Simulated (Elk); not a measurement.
# NiI2: parallel, opposed and spinless runs

Aim: find out whether NiI2 carries moments, and which collinear order costs least.

Calculated with Elk 11.2.3 (patched build); PBE with U = 6.00 eV on Ni d; all-electron APW+lo, Dirac cores, scalar-relativistic bands.

Report form: the programs' logs are mostly left out.

### 1. Starting point

The structure is trigonal, space group R-3m (No. 166). The conventional cell has a = 3.928 Å, b = 3.928 Å, c = 19.808 Å, α = 90.00°, β = 90.00°, γ = 120.00°. Nearest to Ni lie 6 I at 2.69 Å. Nearest to I lie 3 Ni at 2.69 Å. Farther neighbours and most contacts between anions are not listed.

The cell comes from a database of computed structures and need not be the stable phase.

### 2. Start 1: ferro +

Parallel moments need no larger cell; this start tests for a ferromagnetic state only. A Hubbard term is added for the open shell, at a value in common use.

The last three numbers of an atom's line are a seed field in its sphere. It points against the wanted moment and shrinks by the factor reducebf each loop.

elk.in reads:

```
tasks
  0

xctype
  20

rgkmax
  7.0

nempty
  8

swidth
  0.001837

reducebf
  0.6

epsengy
  1e-05

maxscl
  100

lmaxi
  3

lmaxo
  10

lmaxapw
  10

spinpol
  .true.

sppath
  './'

avec
  3.71142210877 2.14279068833 12.47754601664
  -3.71142210877 2.14279068833 12.47754601664
  0.00000000000 -4.28558137666 12.47754601664

atoms
  2
  'Ni.in'
  1
  0.0000000000 0.0000000000 0.0000000000   0.000000 0.000000 -0.200000
  'I.in'
  2
  0.2604615500 0.2604615500 0.2604615500   0.000000 0.000000 0.000000
  0.7395384500 0.7395384500 0.7395384500   0.000000 0.000000 0.000000

ngridk
  8 8 8

dft+u
  1 1
  1 2 0.220496 0.000000
```

The run is started by

```bash
$ OMP_NUM_THREADS=16 elk
```

Elapsed: 13 min, on 16 threads of Arm Neoverse V2, shared host; peak memory 2.2 GiB; 2.3 h of CPU time.

Spin moment in the muffin-tin sphere by atom:

| atom | spin moment in the muffin-tin sphere (μB) |
| --- | --- |
| Ni1 | -1.51 |
| I2 | -0.17 |
| I3 | -0.17 |

This step gave:

```
density of states at the Fermi level : 3.89e-7 states/eV/cell
moment between the spheres           : -0.1452 μB
magnetization                        : -2 μB
final state                          : ferromagnetic
```

The seeded moments ended reversed as a whole, which leaves the pattern as it was.

After 31 cycles the largest moment stands at 1.51 μB.

### 3. Start 2: antiferro q=(0,0,1/2) +-

Reversing part of the moments tests the sign of the couplings between them.

This order needs a doubled cell of 6 atoms. Its mesh is chosen so that both cells sample the same points.

elk.in reads:

```
tasks
  0

xctype
  20

rgkmax
  7.0

nempty
  8

swidth
  0.001837

reducebf
  0.6

epsengy
  1e-05

maxscl
  100

lmaxi
  3

lmaxo
  10

lmaxapw
  10

spinpol
  .true.

sppath
  './'

avec
  3.71142210877 2.14279068833 12.47754601664
  -3.71142210877 2.14279068833 12.47754601664
  0.00000000000 -8.57116275332 24.95509203328

atoms
  2
  'Ni.in'
  2
  0.0000000000 0.0000000000 0.0000000000   0.000000 0.000000 -0.200000
  0.0000000000 0.0000000000 0.5000000000   0.000000 0.000000 0.200000
  'I.in'
  4
  0.2604615500 0.2604615500 0.1302307750   0.000000 0.000000 0.000000
  0.2604615500 0.2604615500 0.6302307750   0.000000 0.000000 0.000000
  0.7395384500 0.7395384500 0.3697692250   0.000000 0.000000 0.000000
  0.7395384500 0.7395384500 0.8697692250   0.000000 0.000000 0.000000

ngridk
  8 8 4

dft+u
  1 1
  1 2 0.220496 0.000000
```

The run is started by

```bash
$ OMP_NUM_THREADS=16 elk
```

Run time: 34 min. Hardware: 16 threads; peak memory 3.6 GiB.

Spin moment in the muffin-tin sphere by atom:

| atom | spin moment in the muffin-tin sphere (μB) |
| --- | --- |
| Ni1 | -1.52 |
| Ni2 | 1.52 |
| I3 | -0.06 |
| I4 | 0.06 |
| I5 | 0.06 |
| I6 | -0.06 |

Numbers from this step:

| Item | Value |
| --- | --- |
| density of states at the Fermi level | 4.04e-7 states/eV/cell |
| moment between the spheres | 0 μB |
| magnetization | 0 μB |
| final state | antiferromagnetic |

The seeded moments ended reversed as a whole, which leaves the pattern as it was.

It lies 9.09 meV a seeded atom over the first start, and its largest moment is 1.52 μB against 1.51 μB.

### 4. Order 3, typed as no spin polarisation

A run without seeds gives the energy of the state without moments.

elk.in reads:

```
tasks
  0

xctype
  20

rgkmax
  7.0

nempty
  8

swidth
  0.001837

epsengy
  1e-05

maxscl
  100

lmaxi
  3

lmaxo
  10

lmaxapw
  10

sppath
  './'

avec
  3.71142210877 2.14279068833 12.47754601664
  -3.71142210877 2.14279068833 12.47754601664
  0.00000000000 -4.28558137666 12.47754601664

atoms
  2
  'Ni.in'
  1
  0.0000000000 0.0000000000 0.0000000000   0.000000 0.000000 0.000000
  'I.in'
  2
  0.2604615500 0.2604615500 0.2604615500   0.000000 0.000000 0.000000
  0.7395384500 0.7395384500 0.7395384500   0.000000 0.000000 0.000000

ngridk
  8 8 8

dft+u
  1 1
  1 2 0.220496 0.000000
```

The run is started by

```bash
$ OMP_NUM_THREADS=16 elk
```

It took 8.7 min on 16 threads; peak memory 1.3 GiB.

The energy still jumps by eV from cycle to cycle: the cycles are not settling, and other mixing or another start is needed.

After 100 loops the RMS change of the potential stands at 9e-02 Ha, and it does not fall steadily.

### 5. Ranking

These are free energies at a smearing of 0.05 eV, so its entropy term is in the differences. They are divided by the number of seeded atoms, so that cells of unlike size compare. Wavevectors q in the names are fractions of the reciprocal vectors of the first run's cell.

Orders:

| start | final state | typed order kept | energy over the lowest (meV a seeded atom) | largest sphere moment (μB) | net moment (μB a primitive cell) | DOS at the Fermi level (states/eV a primitive cell) | mesh matched | CPU time (s) |
| --- | --- | --- | --- | --- | --- | --- | --- | --- |
| ferro + | ferromagnetic | yes | 0 | 1.513 | 2 | 0 | yes | 8192 |
| antiferro q=(0,0,1/2) +- | antiferromagnetic | yes | 9.086 | 1.517 | 0 | 0 | yes | 23363 |

### 6. Outcome

| Quantity | Value |
| --- | --- |
| lowest state found | ferromagnetic (typed ferro +) |
| largest site moment | 1.51 μB |
| next state | antiferromagnetic, 9.09 meV a seeded atom higher |

**Reading.** The lowest state found is ferromagnetic, reached from the start ferro +, with moments up to 1.51 μB. The next state costs 9.1 meV a seeded atom. 1 start gave no converged result and is missing from the ranking; the run without spin is the one. This is the lowest of 2 finished starts, no proof of the ground state.

[Logs and program files are shortened in this print: banners, set-up blocks, solver, clock and traceback lines can be left out without a mark of their own.]

[Logs are printed without paths, hosts, clocks, repeated set-up lines and the standing remarks that a program may print on its own settings, such as how far it seeks lower states.]

[Hosts, paths, dates, database ids (printed as entryN), source tags and the programs' standing remarks are cut or masked in the printed files.]

[Where a cell is said to come from a database of computed structures, the database is the Materials Project.]
